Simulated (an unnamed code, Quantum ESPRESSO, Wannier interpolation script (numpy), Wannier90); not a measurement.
# MoW: intrinsic spin Hall effect, part 3 of 3

Wanted: a Wannier model of MoW with spin–orbit coupling and its spin Hall conductivity.

Quantum ESPRESSO and Wannier90; PBE, plane waves, spinors with spin–orbit coupling; Wannier interpolation.

So far. Step 8 (Sums over the zone): The model follows the run's bands within 1.5 eV of the Fermi energy to 42 meV r.m.s. and 192 meV at worst, inside the 50 and 400 meV that were set as limits. Step 8 (Sums over the zone): On the meshes from coarse to fine the spin Hall component z:xy at 300 K reads -452, -504 and -491 (hbar/e) S/cm. The last step changes it by about 3 %.

### 9. Spin Hall conductivity by postw90

Level of this step: PBE plane-wave DFT on spinors with spin-orbit coupling, PseudoDojo norm-conserving fully relativistic potentials; Wannier interpolation, rigid bands, intrinsic parts (Wannier90).

postw90 gives one component by its own formula, as a check of size and sign.

w.win

```
(the same file with)
berry = true
berry_task = shc
shc_method = qiao
berry_kmesh = 15 15 9
shc_alpha = 1
shc_beta = 2
shc_gamma = 3
kubo_adpt_smr = false
kubo_smr_fixed_en_width = 0.05
fermi_energy_min = 20.7436
fermi_energy_max = 22.7436
fermi_energy_step = 0.1
```

On the command line:

```console
OMP_NUM_THREADS=1 mpirun -n 2 postw90.x w > shc.out
```

The log of the run:

```text
[excerpt: banners, tables of k-points and intermediate centres left out]
                                    SYSTEM
                                    ------
                              Lattice Vectors (Ang)
                    a_1     1.579283  -2.234299   0.000000
                    a_2     1.579283   2.234299   0.000000
                    a_3     0.000000   0.000000   4.486594
                   Unit Cell Volume:      31.66271  (Ang^3)
                        Reciprocal-Space Vectors (Ang^-1)
                    b_1     1.989253  -1.406075   0.000000
                    b_2     1.989253   1.406075  -0.000000
                    b_3    -0.000000   0.000000   1.400435
 *----------------------------------------------------------------------------*
 |   Site       Fractional Coordinate          Cartesian Coordinate (Ang)     |
 +----------------------------------------------------------------------------+
 | mo   1   0.00000   0.00000   0.00000   |    0.00000   0.00000   0.00000    |
 | w    1   0.50000   0.50000   0.50000   |    1.57928   0.00000   2.24330    |
 *----------------------------------------------------------------------------*
 *-------------------------------- POSTW90 -----------------------------------*
 |  Number of Wannier Functions               :                36             |
 |  Number of electrons per state             :                 1             |
 |  Scissor shift applied to conduction bands :             0.000             |
 |  Number of valence bands                   :       not defined             |
 |  Fermi energy     :      21 steps from   20.744 to   22.744 eV             |
 |  Output verbosity (1=low, 5=high)          :                 1             |
 |  Timing Level (1=low, 5=high)              :                 1             |
[... cut ...]
 +----------------------------------------------------------------------------+
 | Completeness relation is fully satisfied [Eq. (B1), PRB 56, 12847 (1997)]  |
 +----------------------------------------------------------------------------+
 |                  b_k Vectors (Ang^-1) and Weights (Ang^2)                  |
 |                  ----------------------------------------                  |
 |            No.         b_k(x)      b_k(y)      b_k(z)        w_b           |
 |            ---        --------------------------------     --------        |
 +----------------------------------------------------------------------------+
 |                           b_k Directions (Ang^-1)                          |
 |                           -----------------------                          |
 |            No.           x           y           z                         |
 |            ---        --------------------------------                     |
 +----------------------------------------------------------------------------+
 Reading restart information from file w.chk :
 written on   at 22:45:50 ... done
 Reading overlaps from w.mmn in get_AA_R
 Reading spin matrices from w.spn in get_SS_R : Created
 Reading spin matrices from w.spn in get_SHC_R : Created
 Reading overlaps from w.mmn in get_SHC_R
 Properties calculated in module  b e r r y
   * Spin Hall Conductivity
     Qiao's SHC (Phys.Rev.B 98.214402)
     Fermi energy scan
 Calculation started
   k-points       wall      diff
 Interpolation grid: 15 15 9
 Using fixed smearing
       fixed smearing width    0.050 eV
 Output data files related to Spin Hall conductivity:
   * w-shc-fermiscan.dat
 All done: postw90 exiting
```

T = 0 K, mesh [15, 15, 9]. Table of spin Hall conductivity, z:xy by shift of the Fermi energy, zero at the Fermi energy typed for the model:

```
shift of the Fermi energy (eV)  spin Hall conductivity, z:xy ((hbar/e) S/cm)
                        -1.000                                          -672
                        -0.900                                          -649
                        -0.800                                          -750
                        -0.700                                          -743
                        -0.600                                          -662
                        -0.500                                          -688
                        -0.400                                          -659
                        -0.300                                          -545
                        -0.200                                          -589
                        -0.100                                          -532
                         0.000                                          -540
                         0.100                                          -154
                         0.200                                          -799
                         0.300                                         -1048
                         0.400                                          -788
                         0.500                                          -284
                         0.600                                         -76.8
                         0.700                                          -258
                         0.800                                          -337
                         0.900                                          -471
                         1.000                                          -326
```

The scan is centred on the Fermi energy typed for the model. At zero temperature and on this coarse mesh it is a rough check: at zero shift it gives -540, and the dense sum at 300 K gave -491 for this component, at a Fermi energy moved by +101 meV. The two also damp close pairs of states differently (0.05 and 0.02 eV), which matters where spin–orbit splittings are that small.

### 10. Size in conductance quanta

The volume an atom is 15.83 Å³, and its cube root, d = 2.51 Å, serves as a length scale. One conductance quantum over that length gives (e²/h)/d = 3.874×10⁻⁵ S / 2.51×10⁻⁸ cm = 1543 S/cm. The computed -491 (ħ/e) × S/cm is -0.32 of that. For a sample with a resistivity of 50 μΩ cm (σ = 2×10⁴ S/cm, a value assumed for the example) the spin Hall angle, θ = (2e/ħ) σ_s/σ, would be 2 × -491/20000 = -4.9 %; authors who leave out the factor 2 quote half of that.

### 11. Outcome

```yaml
spin_hall_conductivity_z_xy_spin_current_field_at_300_k: -491 (hbar/e) S/cm
wannier_functions: 36, miss along the path 42 meV r.m.s. near the Fermi energy
```

What this shows: The spin Hall conductivity z:xy is -491 (hbar/e) S/cm, a sizeable value. Within ±1.0 eV this spin Hall component is largest in size, about -746, with the Fermi energy shifted by -0.95 eV; away from zero shift the mesh wasn't checked. Along the transition series the intrinsic spin Hall conductivity tends to be negative up to about seven s and d electrons an atom and positive beyond, following the sign of L·S. This crystal has 6, and its sign follows the trend. Only the intrinsic part is computed; wherever there are carriers, scattering adds side-jump and skew parts of either sign. The cell comes from a database of computed structures and need not be a phase that has been made.

[Logs and program files are shortened in this print: banners, set-up blocks, solver, clock and traceback lines can be left out without a mark of their own.]

[Logs are printed without paths, hosts, clocks, repeated set-up lines and the standing remarks that a program may print on its own settings, such as how far it seeks lower states.]

[Hosts, paths, dates, database ids (printed as entryN), source tags and the programs' standing remarks are cut or masked in the printed files.]

[Where a cell is said to come from a database of computed structures, the database is the Materials Project.]

[Lattice constants of own cells that a recipe calls measured were typed without a cited source.]

[This study's Quantum ESPRESSO runs used version 7.5.]
